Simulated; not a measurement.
# Ga_Al (site 1) in Al3GaN4 (Pm), charge +1

Wanted: the geometry of Ga_Al (site 1) at charge +1 in Al3GaN4 (Pm), and the states that it brings. We take a cell of 96 host atoms with 1 Al taken out and 1 Ga put in.

Main program and level: unnamed code; plane-wave PAW DFT, PBEsol; relaxation and single points of a defect supercell at fixed charge in a uniform background.

### 1. The starting structure

The cell holds 96 atoms: 35 Al, 13 Ga and 48 N. Its edges and angles: a = 10.087 Å, b = 9.390 Å, c = 10.836 Å, α = 90.0°, β = 90.0°, γ = 90.0°. It derives from Al3GaN4 (space group Pm). Nearest the centre at fractional (0.500, 0.500, 0.417): Ga66 at 0.00 Å, N85 at 1.90 Å, N69 at 1.90 Å, N23 at 1.90 Å, N78 at 1.90 Å, Al73 at 3.10 Å, Ga68 at 3.10 Å, Ga84 at 3.10 Å. The cell carries charge +1.

Known beforehand: the electronic dielectric constant, (4.99, 4.79, 4.80), and the static one, (9.98, 8.63, 8.67), from a response run on this crystal (DFPT, PBEsol) at that run's own cell.

The cell's shortest repeat is 9.4 Å.

The total moment is held at 1 μB.

### 2. Geometry, PBEsol

Random displacements of about 0.05 Å break the site symmetry at the start, so that the relaxation can reach a distorted minimum if there is one. Forces are taken at one point at (¼, ¼, ¼). The cell holds 1 electron fewer than the neutral one, with a uniform background that keeps it neutral on the whole. The electron count is odd, so at least one spin is unpaired; this run locks the moment at 1 μB.

The input, qp1_M1.relax/input.yaml:

```yaml
crystal:
  lattice:
    - [5.04346018, 0.0, 0.00012639]
    - [0.0, 3.13005226, 0.0]
    - [-0.00322408, 0.0, 5.41800952]
  atoms:
    - { symbol: Al, position: [0.50022857, 0.5, 0.16733093] }
    - { symbol: Al, position: [0.00091951, 0.5, 0.83480524] }
    - { symbol: Al, position: [0.00108727, 0.0, 0.33169215] }
    - { symbol: Ga, position: [0.49941951, 0.0, 0.66620202] }
    - { symbol: "N", position: [0.11117457, 0.0, 0.66632662] }
    - { symbol: "N", position: [0.12245535, 0.5, 0.16715505] }
    - { symbol: "N", position: [0.6251239, 0.5, 0.84019356] }
    - { symbol: "N", position: [0.62319033, 0.0, 0.32629544] }
  supercell: [2, 3, 2]
  defects: [{ substitution: { at: 65, symbol: Ga } }]
total_charge: 1
basis:
  ecutwfc: 420
  xc_grid: 2
hamiltonian:
  xc: pbesol
kpoints:
  mp_grid: { grid: [1, 1, 1], shift: [0.25, 0.25, 0.25] }
magnetization:
  spin_polarized: true
  initial_magnetization: 1
  spin_locking: { lock_magnetization: hard }
scf:
  occupations: { method: fixed }
  max_iter: 80
output:
  forces: true
  charged_corrections: { epsilon: [4.99, 4.79, 4.8], static_epsilon: [9.98, 8.63, 8.67] }
relax:
  f_tol: 0.02
  max_steps: 80
  random_displacement: { amplitude: 0.05, seed: 6959 }
checkpoint:
  write: "../qp1_M1.relax.run"
  compress: false
  write_wavefunctions: true
  write_every: 100000
```

Started as:

```console
$ dft run input.yaml --threads 4 --pin off --max-ram 7536MiB --backend cpu --events-out ev --progress --plain --runs-dir out
```

Numbers of over 12 decimals in the logs are rounded to 6 here.

The log of the run:

```text
[... repeated set-up lines and file paths are left out, and long positions are rounded to six places ...]
Engine: dft, aarch64-unknown-linux-gnu
Pseudopotentials: kind: paw
Pseudopotential: Al, paw, valence charge 3, recommended cutoff 420 eV (normal), Al.paw
Pseudopotential: Ga, paw, valence charge 13, recommended cutoff 420 eV (normal), Ga.paw
Pseudopotential: N, paw, valence charge 5, recommended cutoff 420 eV (normal), N.paw
Functional definition: PBEsol
  exchange = pbesol_x
  correlation = pbesol_c
Crystal: 96 atoms, lattice volume = 1026.364 Å³
Basis set: ecut = 420 eV, 20007 PW (Γ), exchange–correlation on 144×128×150 points (8 copies of the dense FFT grid, shifted against one another)
Bands: 353, of which v1, the nominal top of the filled ones, is band 257 counted from 1 (256 counted from 0)
Symmetry: 1 space group operations
k-points: 1
Non-local potential: Al, projectors of the file, l = 0: 2, l = 1: 2, l = 2: 1
Non-local potential: Ga, projectors of the file, l = 0: 2, l = 1: 2, l = 2: 3, l = 3: 1
Non-local potential: N, projectors of the file, l = 0: 2, l = 1: 2, l = 2: 1
PAW form: soft (Blöchl's): semilocal exchange-correlation on the pseudo side does not see the compensation charge
PAW frozen core: Al, regenerated for the run's functional, and the local potential with it (the file was generated under x = pbe(κ = 0.804, μ = 0.219515), c = pbe(β = 0.066725))
PAW frozen core: Ga, regenerated for the run's functional, and the local potential with it (the file was generated under x = pbe(κ = 0.804, μ = 0.219515), c = pbe(β = 0.066725))
PAW frozen core: N, regenerated for the run's functional, and the local potential with it (the file was generated under x = pbe(κ = 0.804, μ = 0.219515), c = pbe(β = 0.066725))
PAW one-centre angular grid: Al, 110 points (default); XC on 64 Gauss nodes
PAW one-centre angular grid: Ga, 590 points (default); XC on 64 Gauss nodes
PAW one-centre angular grid: N, 110 points (default); XC on 64 Gauss nodes
Initial density: superposition of atomic densities (chi_scale 0.1, normalization cell, long waves kept (reshape's long-wave potential 0.23 eV rms))
Starting moments: Σ|m| = 1 μB on 96 of 96 sites
Initial wavefunctions: pseudopotential atomic-orbital guess
Functional: x = pbesol(κ = 0.804, μ = 0.123457), c = pbesol(β = 0.046)
SCF iter   1: F=—  HF=-85365.266515 eV  |F-HF|=—  |Δ(HF+E_count)|=         —  Δρ=6.28e-2 (↑6.28e-2 ↓6.23e-2)  dr2=1.75e2  dr2_m=4.34e-2  M=1.000 μB ∫|m|=1.012 μB  β_m=0.30  ethr=3.10e-3  ⟨swp⟩=4.0  Hψ=2114  notcnv=0  defer=188
preconditioner: auto → Resta (q_TF=auto, 2.430 Å⁻¹)  ε∞=3.7  [insulator: Δε(μ)=0.070 eV  Ē_g=15.967 eV  n_scr=252 (ndim 8)  ℏωp=26.3 eV  f_vac=0.000  ε∞_Penn≈3.7]
spin=Collinear: Resta preconditioning applied to the charge; magnetization (m = ρ↑ − ρ↓) channel mixes plain (no charge-response kernel on spin).
SCF iter   2: F=—  HF=-85325.217317 eV  |F-HF|=—  |Δ(HF+E_count)|=    4.00e1  Δρ=3.31e-2 (↑3.31e-2 ↓3.29e-2)  dr2=4.69e1  dr2_m=9.87e-3  M=1.000 μB ∫|m|=1.022 μB  β_m=0.44  ethr=3.10e-3  ⟨swp⟩=2.5  Hψ=1247  notcnv=0  defer=187
SCF iter   3: F=—  HF=-85311.246987 eV  |F-HF|=—  |Δ(HF+E_count)|=    1.40e1  Δρ=1.29e-2 (↑1.25e-2 ↓1.29e-2)  dr2=4.31e0  dr2_m=1.01e-2  M=1.000 μB ∫|m|=1.065 μB  β_m=0.66  ethr=3.10e-3  ⟨swp⟩=2.5  Hψ=1045  notcnv=0  defer=188
SCF iter   4: F=—  HF=-85310.553615 eV  |F-HF|=—  |Δ(HF+E_count)|=   6.93e-1  Δρ=7.69e-3 (↑4.39e-3 ↓7.69e-3)  dr2=2.33e0  dr2_m=4.83e-2  M=1.000 μB ∫|m|=1.142 μB  β_m=0.53  ethr=8.39e-4  ⟨swp⟩=2.5  Hψ=1201  notcnv=0  defer=189
SCF iter   5: F=—  HF=-85310.201593 eV  |F-HF|=—  |Δ(HF+E_count)|=   3.52e-1  Δρ=2.41e-3 (↑1.37e-3 ↓2.41e-3)  dr2=1.24e-1  dr2_m=8.09e-3  M=1.000 μB ∫|m|=1.113 μB  β_m=0.71  ethr=4.54e-4  ⟨swp⟩=3.0  Hψ=708  notcnv=0  defer=189
SCF iter   6: F=—  HF=-85310.211521 eV  |F-HF|=—  |Δ(HF+E_count)|=   9.93e-3  Δρ=9.56e-4 (↑8.71e-4 ↓9.56e-4)  dr2=3.06e-2  dr2_m=3.09e-4  M=1.000 μB ∫|m|=1.117 μB  β_m=0.71  ethr=2.42e-5  ⟨swp⟩=3.0  Hψ=885  notcnv=0  defer=189
SCF iter   7: F=—  HF=-85310.211080 eV  |F-HF|=—  |Δ(HF+E_count)|=   4.41e-4  Δρ=4.09e-4 (↑2.81e-4 ↓4.09e-4)  dr2=5.59e-3  dr2_m=1.31e-4  M=1.000 μB ∫|m|=1.122 μB  β_m=0.67  ethr=5.97e-6  ⟨swp⟩=2.5  Hψ=1028  notcnv=0  defer=189
SCF iter   8: F=—  HF=-85310.210937 eV  |F-HF|=—  |Δ(HF+E_count)|=   1.43e-4  Δρ=2.80e-4 (↑1.05e-4 ↓2.80e-4)  dr2=2.25e-3  dr2_m=1.20e-4  M=1.000 μB ∫|m|=1.123 μB  β_m=0.60  ethr=1.09e-6  ⟨swp⟩=2.0  Hψ=1105  notcnv=0  defer=189
SCF iter   9: F=—  HF=-85310.210772 eV  |F-HF|=—  |Δ(HF+E_count)|=   1.64e-4  Δρ=7.76e-5 (↑5.03e-5 ↓7.76e-5)  dr2=1.96e-4  dr2_m=5.76e-6  M=1.000 μB ∫|m|=1.123 μB  β_m=0.65  ethr=4.39e-7  ⟨swp⟩=2.0  Hψ=810  notcnv=0  defer=189
SCF iter  10: F=—  HF=-85310.210804 eV  |F-HF|=—  |Δ(HF+E_count)|=   3.15e-5  Δρ=3.28e-5 (↑2.33e-5 ↓3.28e-5)  dr2=3.57e-5  dr2_m=9.27e-7  M=1.000 μB ∫|m|=1.124 μB  β_m=0.68  ethr=3.81e-8  ⟨swp⟩=2.0  Hψ=742  notcnv=0  defer=189
SCF iter  11: F=—  HF=-85310.210809 eV  |F-HF|=—  |Δ(HF+E_count)|=   4.94e-6  Δρ=1.94e-5 (↑1.19e-5 ↓1.94e-5)  dr2=1.12e-5  dr2_m=3.81e-7  M=1.000 μB ∫|m|=1.124 μB  β_m=0.64  ethr=1.95e-9  ⟨swp⟩=3.0  Hψ=1736  notcnv=0
SCF iter  12: F=-85310.210808 eV  HF=-85310.210808 eV  |F-HF|=1.78e-7  |Δ(HF+E_count)|=   4.51e-7  Δρ=3.05e-6 (↑2.75e-6 ↓3.05e-6)  dr2=3.67e-7  dr2_m=2.88e-9  M=1.000 μB ∫|m|=1.124 μB  ethr=1.95e-9  ⟨swp⟩=3.0  Hψ=1323  notcnv=0
SCF 1 converged in 12 iterations: F = -85310.210808 eV  dr2 = 3.67e-7
  greatest PAW one-centre occupation: 0.996 electrons in one spin orbital (limit 2), on the Ga atom at site 65 (counted from 0), in its partial waves of l = 2
relax step   1: F+E_penalty+E_count = -85310.21080824 eV  Δ(F+E_penalty+E_count) = +0.000e0 eV  max|allowed force component| = 1.656e0 eV/Å  Δτ_max = 0.0000 Å  (12 SCF iters, dr2 threshold 1.00e-5 eV, accepted)
[... the SCF cycles and remarks between the steps are left out from here to the last step ...]
relax step   2: F+E_penalty+E_count = -85311.96735684 eV  Δ(F+E_penalty+E_count) = -1.757e0 eV  max|allowed force component| = 9.898e-1 eV/Å  Δτ_max = 0.0646 Å  (7 SCF iters, dr2 threshold 1.00e-4 eV, accepted)
relax step   3: F+E_penalty+E_count = -85312.75788376 eV  Δ(F+E_penalty+E_count) = -7.905e-1 eV  max|allowed force component| = 7.132e-2 eV/Å  Δτ_max = 0.0428 Å  (8 SCF iters, dr2 threshold 6.12e-5 eV, accepted)
relax step   4: F+E_penalty+E_count = -85312.75238232 eV  Δ(F+E_penalty+E_count) = +5.501e-3 eV  max|allowed force component| = 1.785e-1 eV/Å  Δτ_max = 0.0132 Å  (9 SCF iters, rejected (line search))
relax step   5: F+E_penalty+E_count = -85312.76198460 eV  Δ(F+E_penalty+E_count) = -4.101e-3 eV  max|allowed force component| = 2.359e-2 eV/Å  Δτ_max = 0.0058 Å  (9 SCF iters, accepted)
relax step   6: F+E_penalty+E_count = -85312.76243191 eV  Δ(F+E_penalty+E_count) = -4.473e-4 eV  max|allowed force component| = 2.324e-2 eV/Å  Δτ_max = 0.0036 Å  (9 SCF iters, accepted)
SCF iter   1: F=—  HF=-85312.762725 eV  |F-HF|=—  |Δ(HF+E_count)|=         —  Δρ=1.56e-4 (↑1.08e-4 ↓1.56e-4)  dr2=4.35e-4  dr2_m=2.50e-5  M=1.000 μB ∫|m|=1.127 μB  β_m=0.30  ethr=7.43e-7  ⟨swp⟩=4.0  Hψ=1379  notcnv=0  defer=189
SCF iter   2: F=—  HF=-85312.762653 eV  |F-HF|=—  |Δ(HF+E_count)|=   7.18e-5  Δρ=1.03e-4 (↑7.29e-5 ↓1.03e-4)  dr2=1.41e-4  dr2_m=1.19e-5  M=1.000 μB ∫|m|=1.127 μB  β_m=0.49  ethr=8.48e-8  ⟨swp⟩=1.0  Hψ=722  notcnv=0  defer=185
SCF iter   3: F=—  HF=-85312.762637 eV  |F-HF|=—  |Δ(HF+E_count)|=   1.62e-5  Δρ=4.28e-5 (↑2.63e-5 ↓4.28e-5)  dr2=3.73e-5  dr2_m=2.58e-6  M=1.000 μB ∫|m|=1.127 μB  β_m=0.49  ethr=2.75e-8  ⟨swp⟩=2.5  Hψ=904  notcnv=0  defer=185
SCF iter   4: F=—  HF=-85312.762777 eV  |F-HF|=—  |Δ(HF+E_count)|=   1.40e-4  Δρ=9.27e-6 (↑6.31e-6 ↓9.27e-6)  dr2=1.75e-6  dr2_m=2.63e-7  M=1.000 μB ∫|m|=1.127 μB  β_m=0.63  ethr=7.28e-9  ⟨swp⟩=2.0  Hψ=876  notcnv=0  defer=185
SCF iter   5: F=—  HF=-85312.762777 eV  |F-HF|=—  |Δ(HF+E_count)|=   2.65e-7  Δρ=4.10e-6 (↑3.16e-6 ↓4.10e-6)  dr2=3.55e-7  dr2_m=3.91e-8  M=1.000 μB ∫|m|=1.127 μB  β_m=0.65  ethr=3.40e-10  ⟨swp⟩=2.0  Hψ=1030  notcnv=0  defer=185
iter 6 did not close the SCF: its close was put off for a magnetic moment that had not settled (scf_convergence_deferred on its scf_iter line)
SCF iter   6: F=-85312.762777 eV  HF=-85312.762777 eV  |F-HF|=2.22e-8  |Δ(HF+E_count)|=   3.45e-8  Δρ=1.63e-6 (↑6.97e-7 ↓1.63e-6)  dr2=3.94e-8  dr2_m=7.47e-9  M=1.000 μB ∫|m|=1.127 μB  β_m=0.76  ethr=1.95e-11  ⟨swp⟩=3.0  Hψ=1740  notcnv=0
iter 7 did not close the SCF: its close was put off for a magnetic moment that had not settled (scf_convergence_deferred on its scf_iter line)
SCF iter   7: F=-85312.762777 eV  HF=-85312.762777 eV  |F-HF|=1.12e-8  |Δ(HF+E_count)|=   3.68e-9  Δρ=7.12e-7 (↑3.97e-7 ↓7.12e-7)  dr2=1.39e-8  dr2_m=9.53e-10  M=1.000 μB ∫|m|=1.127 μB  β_m=0.68  ethr=7.69e-12  ⟨swp⟩=1.0  Hψ=1744  notcnv=0
SCF iter   8: F=-85312.762777 eV  HF=-85312.762777 eV  |F-HF|=9.90e-10  |Δ(HF+E_count)|=   1.16e-9  Δρ=2.14e-7 (↑1.58e-7 ↓2.14e-7)  dr2=1.52e-9  dr2_m=1.06e-10  M=1.000 μB ∫|m|=1.127 μB  ethr=2.71e-12  ⟨swp⟩=1.0  Hψ=1632  notcnv=0
SCF 7 converged in 8 iterations: F = -85312.762777 eV  dr2 = 1.52e-9
relax step   7: F+E_penalty+E_count = -85312.76277711 eV  Δ(F+E_penalty+E_count) = -3.452e-4 eV  max|allowed force component| = 7.641e-3 eV/Å  Δτ_max = 0.0021 Å  (8 SCF iters, accepted)
NSCF: frozen V_eff on 1 k-points
the band table was solved once a step of the walk had ended and its energy, with any forces and stress, was formed, with the checks that follow a solve (3247 applications of the Hamiltonian). They found nothing against the state; [...]
SCF converged after 8 iterations
Stability checked in part: among states of this total moment the steps that led to this state did not find it unstable. No probe was made; neither looks for a lower state of another moment (fixed_total_moment; see scf.lower_state_search)
Magnetization: 1.0000 μB (257.0000 up, 256.0000 down)
Absolute magnetization: 1.1311 μB (∫|ρ↑−ρ↓|, with the PAW one-centre terms)
Spin contamination: 0.0004 ħ² per cell (⟨S²⟩ above its minimum at these occupations)
Per-site moments (μB) at R_I (Å): [(0.000280169, 0.776329), (0.000197933, 0.781180), (7.761800679429242e-5, 0.782477), [... 93 left out ...]
Free energy (F): -85312.762777 eV
Harris-Foulkes:  -85312.762777 eV  (|F-HF|=9.90e-10)
Internal energy: -85312.762777 eV  (E = F + TS)
E sigma→0 (E₀):  -85312.762777 eV
Fermi energy:    7.582831 (↑ 7.566340, ↓ 7.582831) eV
--- Per-component energies (eV) ---
  E_band       = 235.963463
  E_kinetic    = 8747.022903
  E_local      = -40317.219295  (includes V_loc(G=0)·N_el)
  E_nonlocal   = 8128.696434
  E_hartree    = 17831.666834
  E_xc         = -5173.621085
  E_vxc        = -5487.982520  (∫ρ·V_xc dr)
  E_paw        = -47208.105030  (= ΣΔE_a)
  E_vpaw       = -6497.891780  (= ΣTr[D̂ρ^β])
  E_aug_tail   = 0.003480  (compensation charges beyond the density's cutoff)
  E_ewald      = -27334.444341
  E_core_change = 13.237321  (= ΣΔE_core)
  E_smearing   = -0.000000  (= −TS)
  E_closure    = -0.000000  (closes the sum)
  E_deformation_potential = 17.440917  (in the stress; not in F)
  Σ components = -85312.762777   (vs F -85312.762777, Δ=0.00e0)
--- Forces (eV/Å), atoms counted from 1 ---
  atom   1  Al    -0.00000558    -0.00129181    -0.00380503
  atom   2  Al     0.00133912    -0.00281006     0.00144123
  [... 17 atoms left out ...]
  atom  20  Ga     0.00181718    -0.00101268    -0.00359752
  [... 2 atoms left out ...]
  atom  23  N      0.00124412     0.00218653     0.00041003
  [... 1 atom left out ...]
  atom  25  Al    -0.00003088    -0.00021642    -0.00416588
  [... 40 atoms left out ...]
  atom  66  Ga    -0.00132498    -0.00173877     0.00135404
  [... 1 atom left out ...]
  atom  68  Ga     0.00130517    -0.00373099    -0.00588734
  atom  69  N     -0.00132157     0.00229175     0.00024201
  [... 3 atoms left out ...]
  atom  73  Al     0.00016143    -0.00262985    -0.00515263
  [... 4 atoms left out ...]
  atom  78  N      0.00198699    -0.00001627    -0.00103170
  [... 5 atoms left out ...]
  atom  84  Ga     0.00001970    -0.00100762    -0.00548074
  atom  85  N     -0.00000786     0.00161477    -0.00139945
  [... 11 atoms left out ...]
  max |Σ_I F_I| component: 1.36e-4 eV/Å
--- Charged-cell corrections in eV (Makov–Payne, q = +1.000 e, ε = [9.980, 8.630, 8.670]) ---
  F (periodic)     = -85312.762777  (uncorrected; the corrections below are reported, never added to it)
  E_corr1          = +0.221687  (monopole, q²α_M/2ε̄L, of the cell on which ε is isotropic)
  F Makov-Payne    = -85312.541090  (F + E_corr1; no measured alignment; for a localised charge, not one spread in a band: unchecked)
  no potential alignment in this run, which stands beside a crystal: run the host's input off dft write-host-input, and read the two finished runs by dft place-levels (neither reads a slab, a wire or a sheet, whose cell leaves a vacuum)
--- Band table (eV) ---
  k-point 0 ↑: bands = ["-7.4763", "-7.1553", "-7.1012", "-7.0489", [... 345 left out ...] "17.4953", "17.5182", "17.5390", "17.5699"]
  k-point 0 ↓: bands = ["-7.4538", "-7.1311", "-7.0761", "-7.0251", [... 345 left out ...] "17.5008", "17.5286", "17.5471", "17.5787"]
--- Relaxed structure (7 steps of the walk, 6 accepted, 0 SCFs on fresh bases) ---
  F+E_penalty+E_count = -85312.76277711 eV   max|allowed force component| = 7.641e-3 eV/Å
  atoms:
    - { symbol: Al, position: [0.249603, 0.166880, 0.083421] }
    - { symbol: Al, position: [0.000288, 0.166376, 0.417499] }
    [... 17 atoms left out ...]
    - { symbol: Ga, position: [0.248015, 0.332836, 0.332148] }
    [... 2 atoms left out ...]
    - { symbol: N, position: [0.307054, 0.499716, 0.419981] }
    [... 1 atom left out ...]
    - { symbol: Al, position: [0.248365, 0.500433, 0.584516] }
    [... 40 atoms left out ...]
    - { symbol: Ga, position: [0.499482, 0.499817, 0.417578] }
    [... 1 atom left out ...]
    - { symbol: Ga, position: [0.750082, 0.333542, 0.332404] }
    - { symbol: N, position: [0.556988, 0.329583, 0.331174] }
    [... 3 atoms left out ...]
    - { symbol: Al, position: [0.750480, 0.500565, 0.584018] }
    [... 4 atoms left out ...]
    - { symbol: N, position: [0.562278, 0.499944, 0.587589] }
    [... 5 atoms left out ...]
    - { symbol: Ga, position: [0.750197, 0.667444, 0.332433] }
    - { symbol: N, position: [0.557063, 0.670023, 0.331278] }
    [... 11 atoms left out ...]
```

Elapsed: 6 min, on 4 threads of Arm Neoverse V1, shared host; peak memory 3.9 GiB; 24 min of CPU time.

Step by step:

```
step  energy less that of the first step (eV)  largest force component (eV/Å)
   1                                   0.0000                          1.6563
   2                                  -1.7565                          0.9898
   3                                  -2.5471                          0.0713
   4                                  -2.5416                          0.1785
   5                                  -2.5512                          0.0236
   6                                  -2.5516                          0.0232
   7                                  -2.5520                          0.0076
```

Relaxation step 4 was tried and not accepted.

The atoms that moved most (Å, from the sites as typed, ahead of the random displacement, the mean shift of all atoms taken out):

```csv
atom,dx,dy,dz,length
N23,-0.052,-0.003,0.000,0.052
N78,0.014,-0.001,0.044,0.047
N69,0.017,-0.036,-0.021,0.045
N85,0.018,0.031,-0.019,0.041
Ga36,-0.012,0.011,-0.009,0.019
Al25,-0.014,0.004,0.010,0.018
Ga20,-0.014,-0.005,-0.009,0.017
Ga84,0.008,0.007,-0.006,0.012
```

The largest force component ends at 0.0076 eV/Å, within the tolerance of 0.02 eV/Å. The energy fell by 2.55 eV, counted from the randomly displaced start.

Neighbours of Ga66 at the end:

```csv
atom,distance (Å)
N85,1.941
N23,1.941
N69,1.941
N78,1.948
Al73,3.108
Ga68,3.112
Al25,3.113
Ga84,3.119
Al75,3.121
Ga20,3.122
Al91,3.123
Ga36,3.126
Al50,3.136
Al82,3.137
N71,3.154
Al83,3.156
```

[end of part 1 of 2]

[Logs are printed without paths, hosts, clocks, repeated set-up lines and the standing remarks that a program may print on its own settings, such as how far it seeks lower states.]

[Hosts, paths, dates, database ids (printed as entryN), source tags and the programs' standing remarks are cut or masked in the printed files.]

[A defect's name tells the site on which it was built; relaxed atoms can leave that site.]

[For some hosts the program warned that the k-mesh of the response run may be too coarse for force constants and the static dielectric constant; such warnings are not shown here.]
